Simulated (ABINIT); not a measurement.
SnS2 (Berndtite-2T), treated twice.

The database entry behind the starting cell differs from later determinations by our own check (c about 0.5 % short), so it need not match the best structure at ambient conditions.

```
Sn S
1.0
     3.63900    0.00000    0.00000
    -1.81950    3.15147    0.00000
     0.00000    0.00000    5.86800
Sn S
1 2
Cartesian
  0.0000 0.0000 0.0000
  0.0000 2.1010 1.4670
  1.8195 1.0505 4.4010
```

The cell and positions come from the Crystallography Open Database and are kept as given unless a step says otherwise.

The first (ABINIT, G0W0 on PBE, norm-conserving files, 3×3×2 mesh, 193 bands, screening to 163.3 eV, Godby-Needs plasmon pole) moved the gap on the mesh from 1.90 eV to 2.82 eV.

What gap does the second give (ABINIT, evGW on PBE, norm-conserving files, 3×3×2 mesh, 193 bands, screening to 163.3 eV, Godby-Needs plasmon pole, carried to self-consistency)?

3.09 eV, that is +0.27 eV from the first. Updating W too weakens the screening and widens the gap further.

A denser mesh or path gives a starting gap of 1.42 eV: the GW mesh misses a band edge, so its gaps are not the fundamental one.

The 3×3×2 mesh is coarse for this cell, which bears on the long-range parts of exchange and screening.

Wall times in the study that this comes from, which may hold more runs than are used here (ABINIT, PBE, SnS2, 3 atoms, cutoff 38 Ha), all on 4 MPI ranks of Intel Xeon 6975P-C (Granite Rapids), shared host:

| run | k-mesh | bands | screening cutoff | frequencies | runs | wall time |
| --- | --- | --- | --- | --- | --- | --- |
| SCF | 6×6×4 | – | – | – | 1 | 36 s |
| states at fixed density | 3×3×2 | 211 | – | – | 1 | 2.6 min |
| screening | 3×3×2 | 193 | 6 Ha | plasmon pole | 1 | 68 s |
| G0W0 self-energy | 3×3×2 | 193 | 6 Ha | plasmon pole | 1 | 25 s |
| screening, one cycle | 3×3×2 | 193 | 6 Ha | plasmon pole | 4 | 32 to 37 s each |
| evGW self-energy, one cycle | 3×3×2 | 193 | 6 Ha | plasmon pole | 2 | 2.3 to 2.4 min each |

Each time is that of one step. Some steps read the files of earlier runs, which need not all be listed here.

[Paths, hosts, dates, memory and timing lines, banners, echoed tables and standing remarks are left out of the program output.]

[Logs are printed without paths, hosts, clocks, repeated set-up lines and the standing remarks that a program may print on its own settings, such as how far it seeks lower states.]

[Runs of the session that timed out or met a known fault of the program may be left out.]

[Hosts, paths, dates, database ids (printed as entryN), source tags and the programs' standing remarks are cut or masked in the printed files.]

[G0W0 gaps are taken among the corrected bands and points alone; a level outside them can change the order at an edge.]

[Where the unnamed code stands beside ABINIT at settings called matched, ABINIT's density can come from a denser mesh and the files from another edition; pairs whose starting gaps differed by over 0.03 eV were left out, so agreement reads better than it is.]
